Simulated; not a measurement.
# In_Zn (+1) in a 72-atom cell of ZnO (P6_3mc)

Aim: the structure, spin and electronic states of In_Zn in ZnO (P6_3mc) with charge +1. The model is a cell of 72 host atoms with 1 Zn taken out and 1 In put in.

Calculated with an electronic-structure code; plane-wave PAW DFT, r2SCAN; relaxation and single points of a defect supercell at fixed charge in a uniform background.

### 1. The structure

The cell holds 72 atoms: 35 Zn, 36 O and 1 In. Cell: a = 9.705 Å, b = 9.705 Å, c = 10.424 Å, α = 90.0°, β = 90.0°, γ = 120.0°. It derives from ZnO (space group P6_3mc). Nearest the centre at fractional (0.444, 0.556, 0.500): In38 at 0.00 Å, O11 at 1.97 Å, O43 at 1.97 Å, O35 at 1.97 Å, O40 at 1.98 Å, Zn9 at 3.21 Å, Zn41 at 3.21 Å, Zn13 at 3.21 Å. The cell carries charge +1.

Known beforehand: the electronic dielectric constant, (5.30, 5.30, 5.34), and the static one, (10.07, 10.07, 10.93), from a response run on this crystal (DFPT, PBEsol) at that run's own cell.

The cell's shortest repeat is 9.7 Å.

### 2. Relaxation, r2SCAN

Each atom starts 0.05 Å or so off its site in a random direction: a symmetric start keeps its symmetry, and would miss off-centre moves and Jahn–Teller distortions. Forces are taken at one point at (¼, ¼, ¼). The cell holds 1 electron fewer than the neutral one, with a uniform background that keeps it neutral on the whole.

Contents of qp1.relax/input.yaml:

```yaml
crystal:
  lattice:
    - [9.70468648, 0.0, 0.0]
    - [-4.85234324, 8.40450503, 0.0]
    - [0.0, 0.0, 10.424417]
  atoms:
    - { symbol: Zn, position: [0.22222222, 0.11111111, 0.25020876] }
    - { symbol: Zn, position: [0.11111111, 0.22222222, 0.00020876] }
    - { symbol: O, position: [0.22222222, 0.11111111, 0.43994624] }
    - { symbol: O, position: [0.11111111, 0.22222222, 0.18994624] }
    - { symbol: Zn, position: [0.22222222, 0.11111111, 0.75020876] }
    - { symbol: Zn, position: [0.11111111, 0.22222222, 0.50020876] }
    - { symbol: O, position: [0.22222222, 0.11111111, 0.93994624] }
    - { symbol: O, position: [0.11111111, 0.22222222, 0.68994624] }
    - { symbol: Zn, position: [0.22222222, 0.44444444, 0.25020876] }
    - { symbol: Zn, position: [0.11111111, 0.55555556, 0.00020876] }
    - { symbol: O, position: [0.22222222, 0.44444444, 0.43994624] }
    - { symbol: O, position: [0.11111111, 0.55555556, 0.18994624] }
    - { symbol: Zn, position: [0.22222222, 0.44444444, 0.75020876] }
    - { symbol: Zn, position: [0.11111111, 0.55555556, 0.50020876] }
    - { symbol: O, position: [0.22222222, 0.44444444, 0.93994624] }
    - { symbol: O, position: [0.11111111, 0.55555556, 0.68994624] }
    - { symbol: Zn, position: [0.22222222, 0.77777778, 0.25020876] }
    - { symbol: Zn, position: [0.11111111, 0.88888889, 0.00020876] }
    - { symbol: O, position: [0.22222222, 0.77777778, 0.43994624] }
    - { symbol: O, position: [0.11111111, 0.88888889, 0.18994624] }
    - { symbol: Zn, position: [0.22222222, 0.77777778, 0.75020876] }
    - { symbol: Zn, position: [0.11111111, 0.88888889, 0.50020876] }
    - { symbol: O, position: [0.22222222, 0.77777778, 0.93994624] }
    - { symbol: O, position: [0.11111111, 0.88888889, 0.68994624] }
    - { symbol: Zn, position: [0.55555556, 0.11111111, 0.25020876] }
    - { symbol: Zn, position: [0.44444444, 0.22222222, 0.00020876] }
    - { symbol: O, position: [0.55555556, 0.11111111, 0.43994624] }
    - { symbol: O, position: [0.44444444, 0.22222222, 0.18994624] }
    - { symbol: Zn, position: [0.55555556, 0.11111111, 0.75020876] }
    - { symbol: Zn, position: [0.44444444, 0.22222222, 0.50020876] }
    - { symbol: O, position: [0.55555556, 0.11111111, 0.93994624] }
    - { symbol: O, position: [0.44444444, 0.22222222, 0.68994624] }
    - { symbol: Zn, position: [0.55555556, 0.44444444, 0.25020876] }
    - { symbol: Zn, position: [0.44444444, 0.55555556, 0.00020876] }
    - { symbol: O, position: [0.55555556, 0.44444444, 0.43994624] }
    - { symbol: O, position: [0.44444444, 0.55555556, 0.18994624] }
    - { symbol: Zn, position: [0.55555556, 0.44444444, 0.75020876] }
    - { symbol: In, position: [0.44444444, 0.55555556, 0.50020876] }
    - { symbol: O, position: [0.55555556, 0.44444444, 0.93994624] }
    - { symbol: O, position: [0.44444444, 0.55555556, 0.68994624] }
    - { symbol: Zn, position: [0.55555556, 0.77777778, 0.25020876] }
    - { symbol: Zn, position: [0.44444444, 0.88888889, 0.00020876] }
    - { symbol: O, position: [0.55555556, 0.77777778, 0.43994624] }
    - { symbol: O, position: [0.44444444, 0.88888889, 0.18994624] }
    - { symbol: Zn, position: [0.55555556, 0.77777778, 0.75020876] }
    - { symbol: Zn, position: [0.44444444, 0.88888889, 0.50020876] }
    - { symbol: O, position: [0.55555556, 0.77777778, 0.93994624] }
    - { symbol: O, position: [0.44444444, 0.88888889, 0.68994624] }
    - { symbol: Zn, position: [0.88888889, 0.11111111, 0.25020876] }
    - { symbol: Zn, position: [0.77777778, 0.22222222, 0.00020876] }
    - { symbol: O, position: [0.88888889, 0.11111111, 0.43994624] }
    - { symbol: O, position: [0.77777778, 0.22222222, 0.18994624] }
    - { symbol: Zn, position: [0.88888889, 0.11111111, 0.75020876] }
    - { symbol: Zn, position: [0.77777778, 0.22222222, 0.50020876] }
    - { symbol: O, position: [0.88888889, 0.11111111, 0.93994624] }
    - { symbol: O, position: [0.77777778, 0.22222222, 0.68994624] }
    - { symbol: Zn, position: [0.88888889, 0.44444444, 0.25020876] }
    - { symbol: Zn, position: [0.77777778, 0.55555556, 0.00020876] }
    - { symbol: O, position: [0.88888889, 0.44444444, 0.43994624] }
    - { symbol: O, position: [0.77777778, 0.55555556, 0.18994624] }
    - { symbol: Zn, position: [0.88888889, 0.44444444, 0.75020876] }
    - { symbol: Zn, position: [0.77777778, 0.55555556, 0.50020876] }
    - { symbol: O, position: [0.88888889, 0.44444444, 0.93994624] }
    - { symbol: O, position: [0.77777778, 0.55555556, 0.68994624] }
    - { symbol: Zn, position: [0.88888889, 0.77777778, 0.25020876] }
    - { symbol: Zn, position: [0.77777778, 0.88888889, 0.00020876] }
    - { symbol: O, position: [0.88888889, 0.77777778, 0.43994624] }
    - { symbol: O, position: [0.77777778, 0.88888889, 0.18994624] }
    - { symbol: Zn, position: [0.88888889, 0.77777778, 0.75020876] }
    - { symbol: Zn, position: [0.77777778, 0.88888889, 0.50020876] }
    - { symbol: O, position: [0.88888889, 0.77777778, 0.93994624] }
    - { symbol: O, position: [0.77777778, 0.88888889, 0.68994624] }
  host:
    repeats: [3, 3, 2]
    atoms:
      - { symbol: Zn, position: [0.66666667, 0.33333333, 0.50041752] }
      - { symbol: Zn, position: [0.33333333, 0.66666667, 0.00041752] }
      - { symbol: O, position: [0.66666667, 0.33333333, 0.87989248] }
      - { symbol: O, position: [0.33333333, 0.66666667, 0.37989248] }
total_charge: 1
basis:
  ecutwfc: 500
  xc_grid: 2
hamiltonian:
  xc: r2scan
  pseudopotentials: { kind: paw, paw: { folder: soft_1 } }
kpoints:
  mp_grid: { grid: [1, 1, 1], shift: [0.25, 0.25, 0.25] }
scf:
  occupations: { method: fixed }
  max_iter: 80
output:
  forces: true
  charged_corrections:
    epsilon: [5.3, 5.3, 5.34]
    static_epsilon: [10.07, 10.07, 10.93]
    defect_position: [0.444444, 0.555556, 0.500209]
relax:
  f_tol: 0.02
  max_steps: 80
  random_displacement: { amplitude: 0.05, seed: 2926 }
checkpoint:
  write: "../qp1.relax.run"
  compress: false
  write_wavefunctions: true
  write_every: 100000
```

The run is started by

```bash
> dft run input.yaml --threads 4 --pin off --max-ram 15073MiB --backend cpu --events-out ev --progress --plain --runs-dir out
```

Numbers of over 12 decimals in the logs are rounded to 6 here.

The program printed:

```text
[... repeated set-up lines and file paths are left out, and long positions are rounded to six places ...]
Engine: dft, aarch64-unknown-linux-gnu
Pseudopotentials: kind: paw
Pseudopotential: Zn, paw, valence charge 12, recommended cutoff 500 eV (meta_gga), soft_1/Zn.paw
Pseudopotential: O, paw, valence charge 6, recommended cutoff 500 eV (meta_gga), soft_1/O.paw
Pseudopotential: In, paw, valence charge 13, recommended cutoff 500 eV (meta_gga), soft_1/In.paw
Functional definition: r2SCAN
  parameter k0 = 0.174
  parameter k1 = 0.065
  parameter a1 = 4.9479
  exchange = r2scan_x(k0 = k0, k1 = k1, a1 = a1)
  correlation = r2scan_c
Crystal: 72 atoms, lattice volume = 850.248 Å³
Basis set: ecut = 500 eV, 21561 PW (Γ), exchange–correlation on 144×144×160 points (8 copies of the dense FFT grid, shifted against one another)
Bands: 396, of which v1, the nominal top of the filled ones, is band 324 counted from 1 (323 counted from 0)
Symmetry: 1 space group operations
k-points: 1
Non-local potential: Zn, projectors of the file, l = 0: 2, l = 1: 2, l = 2: 3, l = 3: 1
Non-local potential: O, projectors of the file, l = 0: 2, l = 1: 2, l = 2: 1
Non-local potential: In, projectors of the file, l = 0: 2, l = 1: 2, l = 2: 2, l = 3: 1
PAW form: soft (Blöchl's): semilocal exchange-correlation on the pseudo side does not see the compensation charge
PAW frozen core: Zn, regenerated for the run's functional (the file was generated under x = pbe(κ = 0.804, μ = 0.219515), c = pbe(β = 0.066725))
PAW frozen core: O, regenerated for the run's functional (the file was generated under x = pbe(κ = 0.804, μ = 0.219515), c = pbe(β = 0.066725))
PAW frozen core: In, regenerated for the run's functional (the file was generated under x = pbe(κ = 0.804, μ = 0.219515), c = pbe(β = 0.066725))
PAW one-centre angular grid: Zn, 590 points (default); XC on 160 Gauss nodes
PAW one-centre angular grid: O, 302 points (default); XC on 160 Gauss nodes
PAW one-centre angular grid: In, 590 points (default); XC on 160 Gauss nodes
Initial density: superposition of atomic densities (chi_scale 0.1, normalization cell, long waves kept (reshape's long-wave potential 0.06 eV rms))
Initial wavefunctions: pseudopotential atomic-orbital guess
Functional: x = r2scan, c = r2scan; τ floored in thin density (d = 2e-4 eV/Å³)
SCF iter   1: F=—  HF=-142531.635316 eV  |F-HF|=—  |Δ(HF+E_count)|=         —  Δρ=1.29e-1  dr2=7.56e1  dr2_τ=1.67e0  ethr=3.10e-3  ⟨swp⟩=4.0  Hψ=1445  notcnv=0  defer=69
preconditioner: auto → Resta (q_TF=auto, 2.608 Å⁻¹)  ε∞=5.6  [insulator: Δε(μ)=3.209 eV  Ē_g=15.058 eV  n_scr=242 (ndim 8)  ℏωp=32.4 eV  f_vac=0.000  ε∞_Penn≈5.6]
SCF iter   2: F=—  HF=-142511.697321 eV  |F-HF|=—  |Δ(HF+E_count)|=    1.99e1  Δρ=3.15e-2  dr2=7.27e0  dr2_τ=3.24e-1  ethr=3.10e-3  ⟨swp⟩=3.0  Hψ=723  notcnv=0  defer=70
SCF iter   3: F=—  HF=-142510.693158 eV  |F-HF|=—  |Δ(HF+E_count)|=    1.00e0  Δρ=2.17e-2  dr2=3.29e0  dr2_τ=7.16e-2  ethr=1.12e-3  ⟨swp⟩=2.0  Hψ=716  notcnv=0  defer=70
SCF iter   4: F=—  HF=-142510.679973 eV  |F-HF|=—  |Δ(HF+E_count)|=   1.32e-2  Δρ=8.76e-3  dr2=3.09e-1  dr2_τ=1.16e-2  ethr=5.08e-4  ⟨swp⟩=3.0  Hψ=616  notcnv=0  defer=70
SCF iter   5: F=—  HF=-142510.918978 eV  |F-HF|=—  |Δ(HF+E_count)|=   2.39e-1  Δρ=3.25e-3  dr2=8.17e-2  dr2_τ=3.24e-3  ethr=4.78e-5  ⟨swp⟩=2.0  Hψ=716  notcnv=0  defer=70
SCF iter   6: F=—  HF=-142510.897993 eV  |F-HF|=—  |Δ(HF+E_count)|=   2.10e-2  Δρ=1.48e-3  dr2=9.43e-3  dr2_τ=2.16e-4  ethr=1.26e-5  ⟨swp⟩=2.0  Hψ=655  notcnv=0  defer=70
SCF iter   7: F=—  HF=-142510.900693 eV  |F-HF|=—  |Δ(HF+E_count)|=   2.70e-3  Δρ=2.80e-4  dr2=4.82e-4  dr2_τ=2.22e-5  ethr=1.45e-6  ⟨swp⟩=2.0  Hψ=615  notcnv=0  defer=70
SCF iter   8: F=—  HF=-142510.900918 eV  |F-HF|=—  |Δ(HF+E_count)|=   2.26e-4  Δρ=2.47e-4  dr2=2.62e-4  dr2_τ=6.11e-6  ethr=7.44e-8  ⟨swp⟩=2.0  Hψ=654  notcnv=0  defer=70
SCF iter   9: F=—  HF=-142510.900759 eV  |F-HF|=—  |Δ(HF+E_count)|=   1.59e-4  Δρ=4.69e-5  dr2=1.50e-5  dr2_τ=4.81e-7  ethr=4.04e-8  ⟨swp⟩=2.0  Hψ=613  notcnv=0  defer=70
SCF iter  10: F=-142510.900761 eV  HF=-142510.900763 eV  |F-HF|=1.68e-6  |Δ(HF+E_count)|=   4.00e-6  Δρ=2.08e-5  dr2=2.70e-6  dr2_τ=3.00e-7  ethr=1.54e-9  ⟨swp⟩=4.0  Hψ=1325  notcnv=0
SCF 1 converged in 10 iterations: F = -142510.900761 eV  dr2 = 2.70e-6
  greatest PAW one-centre occupation: 0.987 electrons in one spin orbital (limit 2), on the Zn atom at site 32 (counted from 0), in its partial waves of l = 2
relax step   1: F+E_penalty+E_count = -142510.90076136 eV  Δ(F+E_penalty+E_count) = +0.000e0 eV  max|allowed force component| = 2.967e0 eV/Å  Δτ_max = 0.0000 Å  (10 SCF iters, dr2 threshold 1.00e-5 eV, accepted)
[... the SCF cycles and remarks between the steps are left out from here to the last step ...]
relax step   2: F+E_penalty+E_count = -142512.00423440 eV  Δ(F+E_penalty+E_count) = -1.103e0 eV  max|allowed force component| = 7.927e-1 eV/Å  Δτ_max = 0.0876 Å  (7 SCF iters, dr2 threshold 1.00e-4 eV, accepted)
relax step   3: F+E_penalty+E_count = -142512.49518657 eV  Δ(F+E_penalty+E_count) = -4.910e-1 eV  max|allowed force component| = 6.985e-2 eV/Å  Δτ_max = 0.0631 Å  (7 SCF iters, dr2 threshold 3.93e-5 eV, accepted)
relax step   4: F+E_penalty+E_count = -142512.49387300 eV  Δ(F+E_penalty+E_count) = +1.314e-3 eV  max|allowed force component| = 2.931e-2 eV/Å  Δτ_max = 0.0173 Å  (8 SCF iters, rejected (line search))
SCF iter   1: F=—  HF=-142512.479222 eV  |F-HF|=—  |Δ(HF+E_count)|=         —  Δρ=2.30e-3  dr2=1.99e-2  dr2_τ=1.01e-1  ethr=3.08e-5  ⟨swp⟩=5.0  Hψ=899  notcnv=0  defer=70
SCF iter   2: F=—  HF=-142512.496937 eV  |F-HF|=—  |Δ(HF+E_count)|=   1.77e-2  Δρ=1.22e-3  dr2=4.70e-3  dr2_τ=1.28e-4  ethr=3.07e-6  ⟨swp⟩=3.0  Hψ=756  notcnv=0  defer=70
SCF iter   3: F=—  HF=-142512.496886 eV  |F-HF|=—  |Δ(HF+E_count)|=   5.14e-5  Δρ=1.98e-4  dr2=1.53e-4  dr2_τ=2.61e-5  ethr=7.25e-7  ⟨swp⟩=2.0  Hψ=584  notcnv=0  defer=70
SCF iter   4: F=—  HF=-142512.496972 eV  |F-HF|=—  |Δ(HF+E_count)|=   8.59e-5  Δρ=5.39e-5  dr2=1.56e-5  dr2_τ=1.33e-6  ethr=2.36e-8  ⟨swp⟩=2.0  Hψ=654  notcnv=0  defer=68
SCF iter   5: F=—  HF=-142512.497665 eV  |F-HF|=—  |Δ(HF+E_count)|=   6.93e-4  Δρ=2.62e-5  dr2=4.08e-6  dr2_τ=2.23e-7  ethr=2.40e-9  ⟨swp⟩=2.0  Hψ=654  notcnv=0  defer=66
SCF iter   6: F=—  HF=-142512.497665 eV  |F-HF|=—  |Δ(HF+E_count)|=   7.62e-7  Δρ=1.27e-5  dr2=1.13e-6  dr2_τ=6.60e-8  ethr=6.29e-10  ⟨swp⟩=2.0  Hψ=613  notcnv=0  defer=66
SCF iter   7: F=-142512.497666 eV  HF=-142512.497666 eV  |F-HF|=1.87e-8  |Δ(HF+E_count)|=   6.95e-8  Δρ=2.90e-6  dr2=7.09e-8  dr2_τ=4.80e-9  ethr=1.54e-11  ⟨swp⟩=2.0  Hψ=1378  notcnv=0
SCF 5 converged in 7 iterations: F = -142512.497666 eV  dr2 = 7.09e-8
relax step   5: F+E_penalty+E_count = -142512.49766551 eV  Δ(F+E_penalty+E_count) = -2.479e-3 eV  max|allowed force component| = 1.174e-2 eV/Å  Δτ_max = 0.0086 Å  (7 SCF iters, accepted)
NSCF: frozen V_eff on 1 k-points
the band table was solved once a step of the walk had ended and its energy, with any forces and stress, was formed, with the checks that follow a solve (1545 applications of the Hamiltonian). They found nothing against the state; [...]
iter 1 solved again at ethr=1.09e-11 eV; its pass at ethr=3.10e-3 eV (dr2=7.08e-8 eV) is discarded
SCF iter   1: F=—  HF=-142512.497666 eV  |F-HF|=—  |Δ(HF+E_count)|=         —  Δρ=2.90e-6  dr2=7.08e-8  dr2_τ=4.80e-9  ethr=1.09e-11  ⟨swp⟩=1.0  Hψ=1101  notcnv=0
SCF iter   2: F=-142512.497666 eV  HF=-142512.497666 eV  |F-HF|=2.15e-9  |Δ(HF+E_count)|=   1.98e-9  Δρ=1.49e-6  dr2=2.54e-8  dr2_τ=4.83e-10  ethr=1.09e-11  ⟨swp⟩=3.0  Hψ=1012  notcnv=0
SCF 6 converged in 2 iterations: F = -142512.497666 eV  dr2 = 2.54e-8
NSCF: frozen V_eff on 1 k-points
the band table was solved once a step of the walk had ended and its energy, with any forces and stress, was formed, with the checks that follow a solve (1121 applications of the Hamiltonian). They found nothing against the state; [...]
SCF converged after 2 iterations
Free energy (F): -142512.497666 eV
Harris-Foulkes:  -142512.497666 eV  (|F-HF|=2.15e-9)
Internal energy: -142512.497666 eV  (E = F + TS)
E sigma→0 (E₀):  -142512.497666 eV
Fermi energy:    6.894197 eV
--- Per-component energies (eV) ---
  E_band       = 876.157529
  E_kinetic    = 11407.374300
  E_local      = -78976.938830  (includes V_loc(G=0)·N_el)
  E_nonlocal   = 31306.306692
  E_hartree    = 29822.035323
  E_xc         = -5098.963648
  E_vxc        = -5517.980984  (∫ρ·V_xc dr)
  E_paw        = -77323.484598  (= ΣΔE_a)
  E_vpaw       = -17312.726268  (= ΣTr[D̂ρ^β])
  E_aug_tail   = 0.011397  (compensation charges beyond the density's cutoff)
  E_vtau       = 326.043644  (kinetic-family band-sum trace: ∫τ·v_τ [+ j·A + Jᵃ·Aᵃ] dr)
  E_ewald      = -53642.262381
  E_core_change = -6.575921  (= ΣΔE_core)
  E_smearing   = -0.000000  (= −TS)
  E_closure    = 0.000000  (closes the sum)
  E_deformation_potential = 14.341671  (in the stress; not in F)
  Σ components = -142512.497666   (vs F -142512.497666, Δ=0.00e0)
--- Forces (eV/Å), atoms counted from 1 ---
  atom   1  Zn     0.00478895    -0.00194166    -0.00355553
  atom   2  Zn     0.00180196    -0.00152583    -0.00308580
  [... 6 atoms left out ...]
  atom   9  Zn    -0.00252219    -0.00200015    -0.00469727
  [... 1 atom left out ...]
  atom  11  O     -0.00755570    -0.00934243    -0.00628858
  [... 1 atom left out ...]
  atom  13  Zn    -0.00178244    -0.00406452     0.00008442
  [... 19 atoms left out ...]
  atom  33  Zn     0.00309379    -0.00154799    -0.00396260
  [... 1 atom left out ...]
  atom  35  O      0.00423634    -0.00535245    -0.00467144
  [... 2 atoms left out ...]
  atom  38  In    -0.00077416     0.00257381     0.00587299
  [... 1 atom left out ...]
  atom  40  O      0.00227024     0.00085419    -0.00927494
  atom  41  Zn     0.00240362     0.00146425    -0.00237809
  [... 1 atom left out ...]
  atom  43  O      0.00128516     0.00900162    -0.00526823
  [... 1 atom left out ...]
  atom  45  Zn     0.00241559    -0.00379426    -0.00270794
  [... 27 atoms left out ...]
  max |Σ_I F_I| component: 3.04e-2 eV/Å
--- Charged-cell corrections in eV (Makov–Payne, q = +1.000 e, ε = [10.070, 10.070, 10.930]) ---
  F (periodic)     = -142512.497666  (uncorrected; the corrections below are reported, never added to it)
  E_corr1          = +0.209311  (monopole, q²α_M/2ε̄L, of the cell on which ε is isotropic)
  F Makov-Payne    = -142512.288354  (F + E_corr1; no measured alignment; for a localised charge, not one spread in a band: unchecked)
  no potential alignment in this run, which stands beside a crystal: run the host's input off dft write-host-input, and read the two finished runs by dft place-levels (neither reads a slab, a wire or a sheet, whose cell leaves a vacuum)
--- Band table (eV) ---
  k-point 0: bands = ["-12.1625", "-12.0747", "-12.0409", "-11.9895", [... 388 left out ...] "17.7808", "17.9066", "17.9690", "17.9911"]
--- Relaxed structure (5 steps of the walk, 4 accepted, 0 SCFs on fresh bases) ---
  F+E_penalty+E_count = -142512.49766551 eV   max|allowed force component| = 1.174e-2 eV/Å
  atoms:
    - { symbol: Zn, position: [0.221821, 0.109894, 0.249654] }
    - { symbol: Zn, position: [0.109776, 0.220004, -0.000239] }
    [... 6 atoms left out ...]
    - { symbol: Zn, position: [0.217163, 0.441353, 0.243407] }
    [... 1 atom left out ...]
    - { symbol: O, position: [0.211930, 0.439163, 0.437101] }
    [... 1 atom left out ...]
    - { symbol: Zn, position: [0.217068, 0.441367, 0.756349] }
    [... 19 atoms left out ...]
    - { symbol: Zn, position: [0.558108, 0.441429, 0.243485] }
    [... 1 atom left out ...]
    - { symbol: O, position: [0.560101, 0.439484, 0.437145] }
    [... 2 atoms left out ...]
    - { symbol: In, position: [0.444045, 0.555606, 0.498270] }
    [... 1 atom left out ...]
    - { symbol: O, position: [0.444431, 0.555338, 0.696963] }
    - { symbol: Zn, position: [0.558175, 0.782460, 0.243315] }
    [... 1 atom left out ...]
    - { symbol: O, position: [0.560457, 0.787705, 0.437031] }
    [... 1 atom left out ...]
    - { symbol: Zn, position: [0.558368, 0.782785, 0.756420] }
    [... 27 atoms left out ...]
```

It took 2.6 min on 4 threads of Arm Neoverse V2, shared host; peak memory 2.9 GiB.

Relaxation path:

```csv
step,energy less that of the first step (eV),largest force component (eV/Å)
1,0.0000,2.9671
2,-1.1035,0.7927
3,-1.5944,0.0698
4,-1.5931,0.0293
5,-1.5969,0.0117
```

Relaxation step 4 was tried and not accepted.

The atoms that moved most (Å, from the sites as typed, ahead of the random displacement, the mean shift of all atoms taken out):

```csv
atom,dx,dy,dz,length
O43,-0.001,0.086,-0.030,0.091
O11,-0.074,-0.042,-0.029,0.090
O35,0.068,-0.039,-0.029,0.084
Zn33,0.039,-0.023,-0.070,0.083
Zn41,0.003,0.042,-0.071,0.083
Zn9,-0.034,-0.023,-0.071,0.082
Zn45,0.003,0.045,0.065,0.079
Zn37,0.041,-0.022,0.061,0.077
```

The largest force component ends at 0.0117 eV/Å, within the tolerance of 0.02 eV/Å. The energy fell by 1.60 eV, counted from the randomly displaced start.

Neighbours of In38 at the end:

```csv
atom,distance (Å)
O11,2.052
O43,2.052
O35,2.053
O40,2.071
O36,3.143
Zn9,3.270
Zn41,3.271
Zn33,3.276
Zn46,3.290
Zn14,3.291
Zn70,3.291
Zn6,3.292
Zn30,3.292
Zn62,3.292
Zn13,3.298
Zn45,3.300
```

[end of part 1 of 2]

[Logs are printed without paths, hosts, clocks, repeated set-up lines and the standing remarks that a program may print on its own settings, such as how far it seeks lower states.]

[Hosts, paths, dates, database ids (printed as entryN), source tags and the programs' standing remarks are cut or masked in the printed files.]

[A defect's name tells the site on which it was built; relaxed atoms can leave that site.]

[For some hosts the program warned that the k-mesh of the response run may be too coarse for force constants and the static dielectric constant; such warnings are not shown here.]
